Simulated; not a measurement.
# Polarisability and absorbance of two-dimensional CdBr2 (model structure), part 2 of 2

A sheet has no bulk dielectric constant, so the results for CdBr2 (model structure) are given per area. The structure is a model built here, which may or may not match a known phase.

DFT, PBE, plane-wave PAW, default files, scalar-relativistic, independent-particle optical response without local fields.

So far. Step 3 (Ground state and bands): There is a gap, 3.24 eV on the path, so no carriers' term is needed.

## Step 4: Spectrum

With the density converged, the vertical transitions are summed over the zone.

This step: DFT, PBE, plane-wave PAW, default files, scalar-relativistic, independent-particle optical response without local fields.

File input.yaml:

```yaml
crystal:
  lattice:
    - [4.0620647407, 0.0, 0.0]
    - [2.0310323704, 3.5178512573, 0.0]
    - [0.0, 0.0, 18.13]
  atoms:
    - { symbol: Cd, position: [0.0, 0.0, 0.5] }
    - { symbol: Br, position: [0.6666666667, 0.6666666667, 0.4135944076] }
    - { symbol: Br, position: [0.3333333333, 0.3333333333, 0.5864055924] }
kpoints:
  mp_grid: { grid: [8, 8, 1] }
scf:
  occupations: { method: fixed }
hamiltonian:
  xc: pbe
  pseudopotentials: { kind: paw }
output:
  optics:
    e_range: [0, 12]
    de: 0.05
    sigma: 0.1
    nscf_kmesh: { grid: [15, 15, 1] }
    bands: { spectra_wanted_up_to: 12 }
```

Run with:

```
$ dft run input.yaml --threads 4 --pin off --max-ram 8192MiB --backend cpu --events-out ev --progress --plain --runs-dir out
```

Numbers of over 12 decimals in the logs are rounded to 6 here.

The log of the run:

```text
[...]
Crystal: 3 atoms, lattice volume = 259.073 Å³
Basis set: ecut = 420 eV, 5053 PW (Γ)
Bands: 21, of which v1, the nominal top of the filled ones, is band 17 counted from 1 (16 counted from 0)
Symmetry: 12 space group operations
[...]
k-points: 10 of 64
[...]
SCF iter   1: F=—  HF=-13823.467497 eV  |F-HF|=—  |Δ(HF+E_count)|=         —  Δρ=3.92e-4  dr2=3.51e-4  ethr=1.77e-3  ⟨swp⟩=6.9  Hψ=1007  notcnv=0  defer=17
[...]
SCF iter   8: F=-13823.467566 eV  HF=-13823.467566 eV  |F-HF|=1.82e-12  |Δ(HF+E_count)|=  1.67e-10  Δρ=5.73e-8  dr2=9.20e-12  ethr=1.00e-12  ⟨swp⟩=13.6  Hψ=1141  notcnv=0
SCF 1 converged in 8 iterations: F = -13823.467566 eV  dr2 = 9.20e-12
[...]
output.optics: what the bands over the 48 summed would add to eps1, eps2 and the energy-loss function is held between a lower and an upper bound (9 Lanczos steps). eps1, eps2 and their loss function (loss_summed_bands) are given on every row as the summed bands alone make them. Along an axis, on a row where the two bounds hold the loss function to about 1 % of the greater of itself and 0.5 % of |1/eps|, its cell (loss_completed) is given, with the completed eps1 and eps2 that it is formed of (a cell that is left empty reads nan in the table and null in the record). The two bounds hold it so along every axis on all 241 rows up to 12.000 eV. [rest of the remark cut]
SCF converged after 8 iterations
Free energy (F): -13823.467566 eV
[...]
Internal energy: -13823.467566 eV  (E = F + TS)
E sigma→0 (E₀):  -13823.467566 eV
Fermi energy:    -3.497693 eV
[...]
--- Band table (eV; the first three rows and the last of 10) ---
  k-point 0: bands = [... 13 lower, -3.8692, -3.8692, -3.4977, -3.4977, -0.2589, 1.8764, 3.4674, 3.5509]
  k-point 1: bands = [... 13 lower, -4.0278, -4.0174, -3.8305, -3.5012, 0.1485, 2.3960, 3.4448, 3.6993]
  k-point 2: bands = [... 13 lower, -4.4119, -4.3337, -3.8834, -3.5326, 0.6102, 2.7023, 3.8983, 4.1099]
  k-point 9: bands = [... 13 lower, -5.3682, -4.9909, -3.8955, -3.7563, 0.8074, 3.8348, 4.1801, 5.3001]
```

Elapsed: 19 s, on 4 threads of AMD EPYC 7R13 (Zen 3), shared host; peak memory 1.2 GiB.

Read-outs, printed or worked out from the files:

| Quantity | Value |
| --- | --- |
| static polarisability along x | 1.833 Å |
| onset (0.5 % absorbance, or the direct gap if higher) | 3.509 eV |
| strongest absorbance peak | 6.313 eV |
| peak absorbance | 23.61 % |
| least direct gap on the mesh | 3.239 eV |
| bands summed | 48 |
| spectra valid up to | 17.10 eV |
| program's estimate of the k-sum error in Im epsilon | 0.09 % |
| electrons in the f-sum | 16.05 |

The absorbance of the free sheet, E ∥ x or y has structure finer than the step of the table below, so its rows give means over 0.25 eV, whole bins alone (the curve runs from 0 to 12 eV). Peaks (eV: height): 5.100: 15.6, 6.300: 23.5, 8.800: 13.4, 9.950: 14.2.

The absorbance of the free sheet, E ∥ x or y by photon energy; means over each step:

photon energy (eV), absorbance of the free sheet, E ∥ x or y (%) and a bar:
```
     3.00        0.0 
     3.25        0.1 
     3.50        0.7 #
     3.75        2.8 ####
     4.00        3.1 #####
     4.25        3.4 #####
     4.50        3.4 #####
     4.75        3.8 ######
     5.00       11.4 ##################
     5.25       10.5 #################
     5.50        8.5 ##############
     5.75        7.7 ############
     6.00        8.0 #############
     6.25       18.8 ##############################
     6.50       14.1 #######################
     6.75        7.4 ############
     7.00        6.2 ##########
     7.25        5.3 ########
     7.50        5.4 #########
     7.75        8.3 #############
     8.00        9.8 ################
     8.25       10.8 #################
     8.50        9.9 ################
     8.75       12.7 ####################
     9.00       11.9 ###################
     9.25       10.0 ################
     9.50       11.1 ##################
     9.75        9.9 ################
    10.00       12.5 ####################
    10.25       10.2 ################
    10.50        8.3 #############
    10.75        6.1 ##########
    11.00        5.9 #########
    11.25        6.5 ##########
    11.50        6.4 ##########
    11.75        6.8 ###########
```

The Im polarisability per area, E ∥ x or y has structure finer than the step of the table below, so its rows give means over 0.5 eV, whole bins alone (the curve runs from 0 to 12 eV). Peaks (eV: height): 5.05: 5.77, 6.30: 7.86, 8.80: 2.78, 9.95: 2.63.

The Im polarisability per area, E ∥ x or y by photon energy; means over each step:

photon energy (eV), Im polarisability per area, E ∥ x or y (Å) and a bar:
```
      2.5       0.00 
      3.0       0.00 
      3.5       0.44 ###
      4.0       1.29 #########
      4.5       1.25 #########
      5.0       3.45 #######################
      5.5       2.66 ##################
      6.0       2.86 ###################
      6.5       4.41 ##############################
      7.0       1.48 ##########
      7.5       1.31 #########
      8.0       2.16 ###############
      8.5       2.22 ###############
      9.0       2.35 ################
      9.5       1.92 #############
     10.0       2.05 ##############
     10.5       1.36 #########
     11.0       0.92 ######
     11.5       0.97 #######
```

Table of Re polarisability per area, E ∥ x or y by photon energy:

| photon energy (eV) | Re polarisability per area, E ∥ x or y (Å) |
| --- | --- |
| 0.00 | 1.83 |
| 0.25 | 1.84 |
| 0.50 | 1.84 |
| 0.75 | 1.86 |
| 1.00 | 1.88 |
| 1.25 | 1.91 |
| 1.50 | 1.95 |
| 1.75 | 1.99 |
| 2.00 | 2.05 |
| 2.25 | 2.12 |
| 2.50 | 2.22 |
| 2.75 | 2.34 |
| 3.00 | 2.52 |
| 3.25 | 2.81 |
| 3.50 | 3.38 |
| 3.75 | 3.23 |
| 4.00 | 2.91 |
| 4.25 | 2.87 |
| 4.50 | 2.84 |
| 4.75 | 3.66 |
| 5.00 | 5.29 |
| 5.25 | 0.922 |
| 5.50 | 1.33 |
| 5.75 | 1.54 |
| 6.00 | 2.44 |
| 6.25 | 3.53 |
| 6.50 | -2.57 |
| 6.75 | -1.12 |
| 7.00 | -0.458 |
| 7.25 | -0.0208 |
| 7.50 | 0.618 |
| 7.75 | 0.957 |
| 8.00 | 0.529 |
| 8.25 | 0.314 |
| 8.50 | 0.339 |
| 8.75 | 0.284 |
| 9.00 | -0.605 |
| 9.25 | -0.371 |
| 9.50 | -0.424 |
| 9.75 | -0.292 |
| 10.00 | -1.10 |
| 10.25 | -1.02 |
| 10.50 | -1.34 |
| 10.75 | -0.958 |
| 11.00 | -0.791 |
| 11.25 | -0.636 |
| 11.50 | -0.610 |
| 11.75 | -0.731 |
| 12.00 | -0.584 |

## Step 5: Static response with local fields

A static field by perturbation theory: the induced potential is included, and the Born charges come with it.

This step: DFT, PBE, plane-wave PAW, default files, scalar-relativistic, static field response by perturbation theory with local fields.

input.yaml, the sections that differ from step 4:

```yaml
crystal:
  lattice:
    - [4.0620647407, 0.0, 0.0]
    - [2.0310323704, 3.5178512573, 0.0]
    - [0.0, 0.0, 18.13]
  atoms:
    - { symbol: Cd, position: [0.0, 0.0, 0.5] }
    - { symbol: Br, position: [0.6666666667, 0.6666666667, 0.4135944076] }
    - { symbol: Br, position: [0.3333333333, 0.3333333333, 0.5864055924] }
  periodic: [true, true, false]
dielectric: {}
# kpoints, scf, hamiltonian: as in step 4
# output: removed
```

The log of the run:

```text
[...]
Warning: crystal.symmetry: narrowed to the stabiliser of the run's FFT grids — unitary ops 12 → 6. A dielectric: run reduces its k-points by its symmetry operations and, unless it solves one direction alone, fills in the field directions that it does not solve by them, which is exact only for operations that map its FFT grids onto themselves: under any other, a row that it fills in would bear another direction's share of the grids' error, or an atom's Born charges a like atom's. Excluded: 6 operations. The run can therefore solve more perturbations, solve them on more k-points, or both, and cost more. [rest of the remark cut]
[...]
Crystal: 3 atoms, lattice volume = 429.637 Å³
Basis set: ecut = 420 eV, 8381 PW (Γ), exchange–correlation on 60×60×432 points (8 copies of the dense FFT grid, shifted against one another)
Bands: 21, of which v1, the nominal top of the filled ones, is band 17 counted from 1 (16 counted from 0)
Symmetry: 12 space group operations
k-points: 21 of 64 (irreducible under 2 space group operations, time reversal used)
[...]
SCF iter   1: F=—  HF=-13823.465062 eV  |F-HF|=—  |Δ(HF+E_count)|=         —  Δρ=2.65e-4  dr2=2.25e-4  ethr=1.77e-3  ⟨swp⟩=8.5  Hψ=2735  notcnv=0  defer=42
[...]
SCF iter   9: F=-13823.467344 eV  HF=-13823.467344 eV  |F-HF|=1.87e-10  |Δ(HF+E_count)|=  3.58e-10  Δρ=1.37e-7  dr2=8.40e-11  ethr=1.00e-12  ⟨swp⟩=21.3  Hψ=3740  notcnv=0
SCF 1 converged in 9 iterations: F = -13823.467344 eV  dr2 = 8.40e-11
[...]
DFPT response loops at Γ: preconditioner auto → none (the input reference at scf.mixing.eps_inf says where Resta's filter doesn't serve); β = 0.50; Broyden in place of MSR1
── the response to a field inside a basis, on 8×8×1 k-points: an SCF that follows is theirs, and a resumed run solves both again ──
Bands: 18, of which v1, the nominal top of the filled ones, is band 17 counted from 1 (16 counted from 0)
k-points: 20 of 64 (irreducible under 2 space group operations, time reversal used)
[...]
Eigensolver: Dense (20 Hₖ)
SCF iter   1: F=—  HF=-13823.461176 eV  |F-HF|=—  |Δ(HF+E_count)|=         —  Δρ=8.20e-5  dr2=4.42e-6  ethr=1.00e-1
[...]
SCF iter   4: F=-13823.461185 eV  HF=-13823.461185 eV  |F-HF|=3.37e-9  |Δ(HF+E_count)|=   4.67e-8  Δρ=1.08e-6  dr2=3.43e-9  ethr=7.16e-10
SCF 1 converged in 4 iterations: F = -13823.461185 eV  dr2 = 3.43e-9
[...]
SCF converged after 9 iterations
Free energy (F): -13823.467344 eV
[...]
Internal energy: -13823.467344 eV  (E = F + TS)
E sigma→0 (E₀):  -13823.467344 eV
Fermi energy:    -7.301729 eV
[...]
--- Band table (eV; the first three rows and the last of 21) ---
  k-point 0: bands = [... 13 lower, -7.6732, -7.6732, -7.3017, -7.3017, -4.0629, -1.9279 (-1.9279°), -0.3244, -0.2540]
  k-point 1: bands = [... 13 lower, -7.8319, -7.8214, -7.6345, -7.3052, -3.6555, -1.4084 (-1.4084°), -0.3250, -0.1662]
  k-point 2: bands = [... 13 lower, -8.2159, -8.1377, -7.6875, -7.3367, -3.1939, -1.1017 (-1.1017°), 0.1078, 0.2721]
  k-point 20: bands = [... 13 lower, -9.0890, -8.5097, -7.7943, -7.4797, -2.9959, 0.0623, 0.0772, 1.2680]
  ° read free of the cell's end (the report's vacuum.weakly_bound_levels)
--- Dielectric response (ions clamped): 3 representative field directions + reference, inside a basis on a mesh of 64 k-points (Σ response iterations 15) ---
  ε∞ (high-frequency dielectric tensor):
        1.696191     0.000000     0.000000
        0.000000     1.696191     0.000000
        0.000000     0.000000     1.152437
  α∞ (the layer's polarisability for a field applied outside it; Å, Gaussian; ε∞ is over the cell's 30.066 Å):
        1.665698     0.000000     0.000000
        0.000000     1.665698     0.000000
        0.000000     0.000000     0.364718
  Born effective charges Z* (e; rows j = field, columns β = displacement):
    site 0:
         2.79068    0.00000    0.00000
         0.00000    2.79068    0.00000
         0.00000    0.00000    0.44428
    site 1:
        -1.39534   -0.00000   -0.00000
        -0.00000   -1.39534   -0.00000
        -0.00000   -0.00000   -0.22214
    site 2:
        -1.39534   -0.00000   -0.00000
        -0.00000   -1.39534   -0.00000
        -0.00000   -0.00000   -0.22214
  Z* charge neutrality: 1.440e-3 e pre-enforcement
  solved inside a basis spanned on kpoints, on 8×8×1 k-points, its susceptibility summed on 12×12×1: ε∞ is read to err by 3.0e-3, Z* by 2.2e-2 e (field_mesh: kpoints solves on kpoints); Z* is corrected for what the basis lacks
```

It took 32 s on 4 threads; peak memory 1.5 GiB.

Read-outs, printed or worked out from the files:

* static polarisability along x: 1.666 Å

Polarisability per area with local fields (Å):

```
1.67 0.00 0.00
0.00 1.67 0.00
0.00 0.00 0.36
```

Diagonal elements. Born, by row:

| atom | Z*xx (e) | Z*yy (e) | Z*zz (e) |
| --- | --- | --- | --- |
| Cd1 | 2.791 | 2.791 | 0.444 |
| Br2 | -1.395 | -1.395 | -0.222 |
| Br3 | -1.395 | -1.395 | -0.222 |

The principal values of the polarisability per area with local fields are 0.36, 1.67 and 1.67 Å.

## Step 6: Results

| Property | Result |
| --- | --- |
| gap on the path | 3.24 eV |
| least direct gap on the path | 3.24 eV |
| static polarisability along x | 1.83 Å |
| onset (0.5 % absorbance, or the direct gap if higher) | 3.51 eV |
| strongest absorbance peak | 6.31 eV |
| peak absorbance | 23.6 % |
| static polarisability along x (static response with local fields) | 1.67 Å |

**Reading.** At this level (PBE, independent particles) the CdBr2 sheet has a static in-plane polarisability of 1.83 Å (1.67 Å with local fields) and absorbs 0.0 % of green light at normal incidence. The gap on the path is direct, 3.24 eV. In the base run the highest peak of the absorbance is 23.6 % of normally incident light, at 6.31 eV (E ∥ x, up to 12 eV). With local fields and the functional's kernel the static response is 1.67 against 1.83 for independent particles (-9 %). In the base spectrum excitons and phonon-assisted transitions are missing, and so are local fields; PBE gaps are as a rule too small, which pulls the onset down and the polarisability up. In the base run ε includes the program's bounded estimate of what the bands above those summed add. In the base run the cell is 18.1 Å high, and the in-plane polarisability is (ε − 1) times that height over 4π; a run in another cell uses its own height.

[Logs are printed without paths, hosts, clocks, repeated set-up lines and the standing remarks that a program may print on its own settings, such as how far it seeks lower states.]

[Hosts, paths, dates, database ids (printed as entryN), source tags and the programs' standing remarks are cut or masked in the printed files.]
